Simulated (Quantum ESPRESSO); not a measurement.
# CaCo2As2: the choice of functional, part 2 of 3

Two starts of CaCo2As2 are run at each rung of the functional.

Quantum ESPRESSO 7.5; LDA; plane waves with GBRV 1.5 LDA potentials, no spin-orbit coupling (settings of the first rung).

So far, largest spin moment in the atom's sphere (μB): step 2 (rung 1, start ferro ++, LDA GBRV, Quantum ESPRESSO) 0.552; step 4 (rung 2, start ferro ++, PBEsol GBRV, Quantum ESPRESSO) 0.646; step 6 (rung 3, start ferro ++, PBE GBRV, Quantum ESPRESSO) 0.663.

### 7. Rung 3, start antiferro +-

Level of this step: PBE; plane waves with GBRV 1.5 PBE potentials, no spin-orbit coupling (Quantum ESPRESSO).

pw.in reads:

```
&CONTROL
  calculation = 'scf'
  prefix = 'pwscf'
  outdir = './tmp'
  pseudo_dir = './pseudo'
  disk_io = 'nowf'
/
&SYSTEM
  ibrav = 0
  celldm(1) = 8
  nat = 5
  ntyp = 4
  ecutwfc = 40
  ecutrho = 280
  nbnd = 37
  occupations = 'smearing'
  smearing = 'fd'
  degauss = 0.00734986
  nspin = 2
  starting_magnetization(1) = 0
  starting_magnetization(2) = 0.1176
  starting_magnetization(3) = -0.1176
  starting_magnetization(4) = 0
/
&ELECTRONS
  conv_thr = 1d-08
  electron_maxstep = 150
  mixing_beta = 0.3
/
ATOMIC_SPECIES
Ca     40.0780 ca_pbe_v1.uspp.F.UPF
Co1    58.9332 co_pbe_v1.2.uspp.F.UPF
Co2    58.9332 co_pbe_v1.2.uspp.F.UPF
As     74.9216 as_pbe_v1.uspp.F.UPF
CELL_PARAMETERS alat
  -0.4734617648169    0.4734617648169    1.1921829531093
   0.4734617648169   -0.4734617648169    1.1921829531093
   0.4734617648169    0.4734617648169   -1.1921829531093
ATOMIC_POSITIONS crystal
Ca      0.0000000000    0.0000000000    0.0000000000
Co1     0.7500000000    0.2500000000    0.5000000000
Co2     0.2500000000    0.7500000000    0.5000000000
As      0.3634838400    0.3634838400    0.0000000000
As      0.6365161600    0.6365161600    0.0000000000
K_POINTS automatic
10 10 10 0 0 0
```

Launch:

```bash
$ OMP_NUM_THREADS=1 mpirun -n 4 pw.x -nk 4 -in pw.in > pw.out
```

The program printed:

```text
     [... lines left out ...]
Program PWSCF v.7.5 starts
     [... lines left out ...]
     number of atoms/cell      =            5
     [... lines left out ...]
     number of electrons       =        54.00
     number of Kohn-Sham states=           37
     kinetic-energy cutoff     =      40.0000  Ry
     charge density cutoff     =     280.0000  Ry
     scf convergence threshold =      1.0E-08
     [... lines left out ...]
      8 Sym. Ops. (no inversion) found
     [... lines left out ...]
     number of k points=   102  Fermi-Dirac smearing, width (Ry)=  0.0073
     [... lines left out ...]
     iteration # 24     ecut=    40.00 Ry     beta= 0.30
     [... lines left out ...]
     Magnetic moment per site  (integrated on atomic sphere of radius R)
     atom   1 (R=0.307)  charge=  8.5714  magn=  0.0000
     atom   2 (R=0.225)  charge= 15.2927  magn= -0.0006
     atom   3 (R=0.225)  charge= 15.2927  magn=  0.0006
     atom   4 (R=0.225)  charge=  2.3843  magn= -0.0000
     atom   5 (R=0.225)  charge=  2.3843  magn= -0.0000
     [... lines left out ...]
     the Fermi energy is    12.2303 ev
!    total energy              =    -752.65095959 Ry
     estimated scf accuracy    <          4.8E-09 Ry
     smearing contrib. (-TS)   =      -0.01264674 Ry
     [... lines left out ...]
     total magnetization       =     0.00 Bohr mag/cell
     absolute magnetization    =     0.00 Bohr mag/cell
     convergence has been achieved in  24 iterations
```

Elapsed: 4.6 min, on 4 MPI ranks of Intel Xeon Platinum 8375C at 2.90GHz (Ice Lake), shared host; peak memory 0.83 GiB; 18 min of CPU time.

Read from the output:

```
magnetization  : 0 μB
final state    : non-magnetic
largest moment : 0 μB
```

### 8. Rung 4, start ferro ++

Changes to pw.in since step 7:

```diff
@@ -11,6 +11,7 @@
   nat = 5
-  ntyp = 4
+  ntyp = 3
   ecutwfc = 40
   ecutrho = 280
-  nbnd = 37
+  nbnd = 39
+  input_dft = 'wc'
   occupations = 'smearing'
@@ -21,4 +22,3 @@
   starting_magnetization(2) = 0.1176
-  starting_magnetization(3) = -0.1176
-  starting_magnetization(4) = 0
+  starting_magnetization(3) = 0
 /
@@ -31,4 +31,3 @@
 Ca     40.0780 ca_pbe_v1.uspp.F.UPF
-Co1    58.9332 co_pbe_v1.2.uspp.F.UPF
-Co2    58.9332 co_pbe_v1.2.uspp.F.UPF
+Co     58.9332 co_pbe_v1.2.uspp.F.UPF
 As     74.9216 as_pbe_v1.uspp.F.UPF
@@ -40,4 +39,4 @@
 Ca      0.0000000000    0.0000000000    0.0000000000
-Co1     0.7500000000    0.2500000000    0.5000000000
-Co2     0.2500000000    0.7500000000    0.5000000000
+Co      0.7500000000    0.2500000000    0.5000000000
+Co      0.2500000000    0.7500000000    0.5000000000
 As      0.3634838400    0.3634838400    0.0000000000
```

The program printed:

```text
     [... lines left out ...]
Program PWSCF v.7.5 starts
     [... lines left out ...]
     number of atoms/cell      =            5
     [... lines left out ...]
     number of electrons       =        54.00
     number of Kohn-Sham states=           39
     kinetic-energy cutoff     =      40.0000  Ry
     charge density cutoff     =     280.0000  Ry
     scf convergence threshold =      1.0E-08
     [... lines left out ...]
     16 Sym. Ops., with inversion, found
     [... lines left out ...]
     number of k points=   102  Fermi-Dirac smearing, width (Ry)=  0.0073
     [... lines left out ...]
     iteration # 17     ecut=    40.00 Ry     beta= 0.30
     [... lines left out ...]
     Magnetic moment per site  (integrated on atomic sphere of radius R)
     atom   1 (R=0.307)  charge=  8.5740  magn=  0.0078
     atom   2 (R=0.225)  charge= 15.2860  magn=  0.6517
     atom   3 (R=0.225)  charge= 15.2860  magn=  0.6517
     atom   4 (R=0.225)  charge=  2.3900  magn=  0.0016
     atom   5 (R=0.225)  charge=  2.3900  magn=  0.0016
     [... lines left out ...]
     the Fermi energy is    12.0558 ev
!    total energy              =    -752.02019065 Ry
     estimated scf accuracy    <          2.7E-09 Ry
     smearing contrib. (-TS)   =      -0.00731708 Ry
     [... lines left out ...]
     total magnetization       =     1.32 Bohr mag/cell
     absolute magnetization    =     1.45 Bohr mag/cell
     convergence has been achieved in  17 iterations
```

The job ended after 4 min (4 MPI ranks; peak memory 0.84 GiB).

Numbers from this step:

```yaml
magnetization: 1.319 μB
final_state: ferromagnetic
largest_moment: 0.6517 μB
```

### 9. Rung 4, start antiferro +-

Changes to pw.in since step 8:

```diff
@@ -11,6 +11,6 @@
   nat = 5
-  ntyp = 3
+  ntyp = 4
   ecutwfc = 40
   ecutrho = 280
-  nbnd = 39
+  nbnd = 37
   input_dft = 'wc'
@@ -22,3 +22,4 @@
   starting_magnetization(2) = 0.1176
-  starting_magnetization(3) = 0
+  starting_magnetization(3) = -0.1176
+  starting_magnetization(4) = 0
 /
@@ -31,3 +32,4 @@
 Ca     40.0780 ca_pbe_v1.uspp.F.UPF
-Co     58.9332 co_pbe_v1.2.uspp.F.UPF
+Co1    58.9332 co_pbe_v1.2.uspp.F.UPF
+Co2    58.9332 co_pbe_v1.2.uspp.F.UPF
 As     74.9216 as_pbe_v1.uspp.F.UPF
@@ -39,4 +41,4 @@
 Ca      0.0000000000    0.0000000000    0.0000000000
-Co      0.7500000000    0.2500000000    0.5000000000
-Co      0.2500000000    0.7500000000    0.5000000000
+Co1     0.7500000000    0.2500000000    0.5000000000
+Co2     0.2500000000    0.7500000000    0.5000000000
 As      0.3634838400    0.3634838400    0.0000000000
```

The program printed:

```text
     [... lines left out ...]
Program PWSCF v.7.5 starts
     [... lines left out ...]
     number of atoms/cell      =            5
     [... lines left out ...]
     number of electrons       =        54.00
     number of Kohn-Sham states=           37
     kinetic-energy cutoff     =      40.0000  Ry
     charge density cutoff     =     280.0000  Ry
     scf convergence threshold =      1.0E-08
     [... lines left out ...]
      8 Sym. Ops. (no inversion) found
     [... lines left out ...]
     number of k points=   102  Fermi-Dirac smearing, width (Ry)=  0.0073
     [... lines left out ...]
     iteration # 25     ecut=    40.00 Ry     beta= 0.30
     [... lines left out ...]
     Magnetic moment per site  (integrated on atomic sphere of radius R)
     atom   1 (R=0.307)  charge=  8.5719  magn= -0.0000
     atom   2 (R=0.225)  charge= 15.2917  magn= -0.0000
     atom   3 (R=0.225)  charge= 15.2917  magn= -0.0002
     atom   4 (R=0.225)  charge=  2.3877  magn= -0.0000
     atom   5 (R=0.225)  charge=  2.3877  magn= -0.0000
     [... lines left out ...]
     the Fermi energy is    12.0746 ev
!    total energy              =    -752.01660578 Ry
     estimated scf accuracy    <          3.1E-09 Ry
     smearing contrib. (-TS)   =      -0.01263398 Ry
     [... lines left out ...]
     total magnetization       =    -0.00 Bohr mag/cell
     absolute magnetization    =     0.00 Bohr mag/cell
     convergence has been achieved in  25 iterations
```

It took 5.7 min on 4 MPI ranks; peak memory 0.83 GiB.

Numbers from this step:

- magnetization: 0 μB
- final state: non-magnetic
- largest moment: 0 μB

### 10. Rung 5, start ferro ++

Changes to pw.in since step 9:

```diff
@@ -11,7 +11,7 @@
   nat = 5
-  ntyp = 4
+  ntyp = 3
   ecutwfc = 40
   ecutrho = 280
-  nbnd = 37
-  input_dft = 'wc'
+  nbnd = 39
+  input_dft = 'revpbe'
   occupations = 'smearing'
@@ -22,4 +22,3 @@
   starting_magnetization(2) = 0.1176
-  starting_magnetization(3) = -0.1176
-  starting_magnetization(4) = 0
+  starting_magnetization(3) = 0
 /
@@ -32,4 +31,3 @@
 Ca     40.0780 ca_pbe_v1.uspp.F.UPF
-Co1    58.9332 co_pbe_v1.2.uspp.F.UPF
-Co2    58.9332 co_pbe_v1.2.uspp.F.UPF
+Co     58.9332 co_pbe_v1.2.uspp.F.UPF
 As     74.9216 as_pbe_v1.uspp.F.UPF
@@ -41,4 +39,4 @@
 Ca      0.0000000000    0.0000000000    0.0000000000
-Co1     0.7500000000    0.2500000000    0.5000000000
-Co2     0.2500000000    0.7500000000    0.5000000000
+Co      0.7500000000    0.2500000000    0.5000000000
+Co      0.2500000000    0.7500000000    0.5000000000
 As      0.3634838400    0.3634838400    0.0000000000
```

The program printed:

```text
     [... lines left out ...]
Program PWSCF v.7.5 starts
     [... lines left out ...]
     number of atoms/cell      =            5
     [... lines left out ...]
     number of electrons       =        54.00
     number of Kohn-Sham states=           39
     kinetic-energy cutoff     =      40.0000  Ry
     charge density cutoff     =     280.0000  Ry
     scf convergence threshold =      1.0E-08
     [... lines left out ...]
     16 Sym. Ops., with inversion, found
     [... lines left out ...]
     number of k points=   102  Fermi-Dirac smearing, width (Ry)=  0.0073
     [... lines left out ...]
     iteration # 19     ecut=    40.00 Ry     beta= 0.30
     [... lines left out ...]
     Magnetic moment per site  (integrated on atomic sphere of radius R)
     atom   1 (R=0.307)  charge=  8.5679  magn=  0.0079
     atom   2 (R=0.225)  charge= 15.2861  magn=  0.6696
     atom   3 (R=0.225)  charge= 15.2861  magn=  0.6696
     atom   4 (R=0.225)  charge=  2.3843  magn=  0.0020
     atom   5 (R=0.225)  charge=  2.3843  magn=  0.0020
     [... lines left out ...]
     the Fermi energy is    12.2936 ev
!    total energy              =    -752.87432318 Ry
     estimated scf accuracy    <          1.3E-09 Ry
     smearing contrib. (-TS)   =      -0.00705169 Ry
     [... lines left out ...]
     total magnetization       =     1.35 Bohr mag/cell
     absolute magnetization    =     1.50 Bohr mag/cell
     convergence has been achieved in  19 iterations
```

It took 5.4 min on 4 MPI ranks; peak memory 0.83 GiB; 21 min of CPU time.

This step gave:

```
magnetization  : 1.348 μB
final state    : ferromagnetic
largest moment : 0.6696 μB
```

### 11. Rung 5, start antiferro +-

Changes to pw.in since step 10:

```diff
@@ -11,6 +11,6 @@
   nat = 5
-  ntyp = 3
+  ntyp = 4
   ecutwfc = 40
   ecutrho = 280
-  nbnd = 39
+  nbnd = 37
   input_dft = 'revpbe'
@@ -22,3 +22,4 @@
   starting_magnetization(2) = 0.1176
-  starting_magnetization(3) = 0
+  starting_magnetization(3) = -0.1176
+  starting_magnetization(4) = 0
 /
@@ -31,3 +32,4 @@
 Ca     40.0780 ca_pbe_v1.uspp.F.UPF
-Co     58.9332 co_pbe_v1.2.uspp.F.UPF
+Co1    58.9332 co_pbe_v1.2.uspp.F.UPF
+Co2    58.9332 co_pbe_v1.2.uspp.F.UPF
 As     74.9216 as_pbe_v1.uspp.F.UPF
@@ -39,4 +41,4 @@
 Ca      0.0000000000    0.0000000000    0.0000000000
-Co      0.7500000000    0.2500000000    0.5000000000
-Co      0.2500000000    0.7500000000    0.5000000000
+Co1     0.7500000000    0.2500000000    0.5000000000
+Co2     0.2500000000    0.7500000000    0.5000000000
 As      0.3634838400    0.3634838400    0.0000000000
```

The program printed:

```text
     [... lines left out ...]
Program PWSCF v.7.5 starts
     [... lines left out ...]
     number of atoms/cell      =            5
     [... lines left out ...]
     number of electrons       =        54.00
     number of Kohn-Sham states=           37
     kinetic-energy cutoff     =      40.0000  Ry
     charge density cutoff     =     280.0000  Ry
     scf convergence threshold =      1.0E-08
     [... lines left out ...]
      8 Sym. Ops. (no inversion) found
     [... lines left out ...]
     number of k points=   102  Fermi-Dirac smearing, width (Ry)=  0.0073
     [... lines left out ...]
     iteration # 29     ecut=    40.00 Ry     beta= 0.30
     [... lines left out ...]
     Magnetic moment per site  (integrated on atomic sphere of radius R)
     atom   1 (R=0.307)  charge=  8.5657  magn= -0.0000
     atom   2 (R=0.225)  charge= 15.2922  magn=  0.0002
     atom   3 (R=0.225)  charge= 15.2922  magn= -0.0006
     atom   4 (R=0.225)  charge=  2.3819  magn=  0.0000
     atom   5 (R=0.225)  charge=  2.3819  magn=  0.0000
     [... lines left out ...]
     the Fermi energy is    12.3164 ev
!    total energy              =    -752.87004649 Ry
     estimated scf accuracy    <          6.9E-09 Ry
     smearing contrib. (-TS)   =      -0.01263575 Ry
     [... lines left out ...]
     total magnetization       =    -0.00 Bohr mag/cell
     absolute magnetization    =     0.00 Bohr mag/cell
     convergence has been achieved in  29 iterations
```

Elapsed: 7.9 min, on 4 MPI ranks; peak memory 0.85 GiB; 31 min of CPU time.

Read from the output:

```yaml
magnetization: 0 μB
final_state: non-magnetic
largest_moment: 0 μB
```

### 12. Rung 6, start ferro ++

Changes to pw.in since step 11:

```diff
@@ -11,7 +11,7 @@
   nat = 5
-  ntyp = 4
+  ntyp = 3
   ecutwfc = 40
   ecutrho = 280
-  nbnd = 37
-  input_dft = 'revpbe'
+  nbnd = 39
+  input_dft = 'rpbe'
   occupations = 'smearing'
@@ -22,4 +22,3 @@
   starting_magnetization(2) = 0.1176
-  starting_magnetization(3) = -0.1176
-  starting_magnetization(4) = 0
+  starting_magnetization(3) = 0
 /
@@ -32,4 +31,3 @@
 Ca     40.0780 ca_pbe_v1.uspp.F.UPF
-Co1    58.9332 co_pbe_v1.2.uspp.F.UPF
-Co2    58.9332 co_pbe_v1.2.uspp.F.UPF
+Co     58.9332 co_pbe_v1.2.uspp.F.UPF
 As     74.9216 as_pbe_v1.uspp.F.UPF
@@ -41,4 +39,4 @@
 Ca      0.0000000000    0.0000000000    0.0000000000
-Co1     0.7500000000    0.2500000000    0.5000000000
-Co2     0.2500000000    0.7500000000    0.5000000000
+Co      0.7500000000    0.2500000000    0.5000000000
+Co      0.2500000000    0.7500000000    0.5000000000
 As      0.3634838400    0.3634838400    0.0000000000
```

The program printed:

```text
     [... lines left out ...]
Program PWSCF v.7.5 starts
     [... lines left out ...]
     number of atoms/cell      =            5
     [... lines left out ...]
     number of electrons       =        54.00
     number of Kohn-Sham states=           39
     kinetic-energy cutoff     =      40.0000  Ry
     charge density cutoff     =     280.0000  Ry
     scf convergence threshold =      1.0E-08
     [... lines left out ...]
     16 Sym. Ops., with inversion, found
     [... lines left out ...]
     number of k points=   102  Fermi-Dirac smearing, width (Ry)=  0.0073
     [... lines left out ...]
     iteration # 19     ecut=    40.00 Ry     beta= 0.30
     [... lines left out ...]
     Magnetic moment per site  (integrated on atomic sphere of radius R)
     atom   1 (R=0.307)  charge=  8.5664  magn=  0.0078
     atom   2 (R=0.225)  charge= 15.2859  magn=  0.6719
     atom   3 (R=0.225)  charge= 15.2859  magn=  0.6719
     atom   4 (R=0.225)  charge=  2.3834  magn=  0.0021
     atom   5 (R=0.225)  charge=  2.3834  magn=  0.0021
     [... lines left out ...]
     the Fermi energy is    12.3238 ev
!    total energy              =    -752.96156268 Ry
     estimated scf accuracy    <          1.0E-09 Ry
     smearing contrib. (-TS)   =      -0.00701967 Ry
     [... lines left out ...]
     total magnetization       =     1.35 Bohr mag/cell
     absolute magnetization    =     1.50 Bohr mag/cell
     convergence has been achieved in  19 iterations
```

Run time: 4.4 min. Hardware: 4 MPI ranks; peak memory 0.84 GiB.

This step gave:

```
magnetization  : 1.351 μB
final state    : ferromagnetic
largest moment : 0.6719 μB
```

[end of part 2 of 3]

[Logs and program files are shortened in this print: banners, set-up blocks, solver, clock and traceback lines can be left out without a mark of their own.]

[Logs are printed without paths, hosts, clocks, repeated set-up lines and the standing remarks that a program may print on its own settings, such as how far it seeks lower states.]

[Hosts, paths, dates, database ids (printed as entryN), source tags and the programs' standing remarks are cut or masked in the printed files.]

[Where a cell is said to come from a database of computed structures, the database is the Materials Project.]
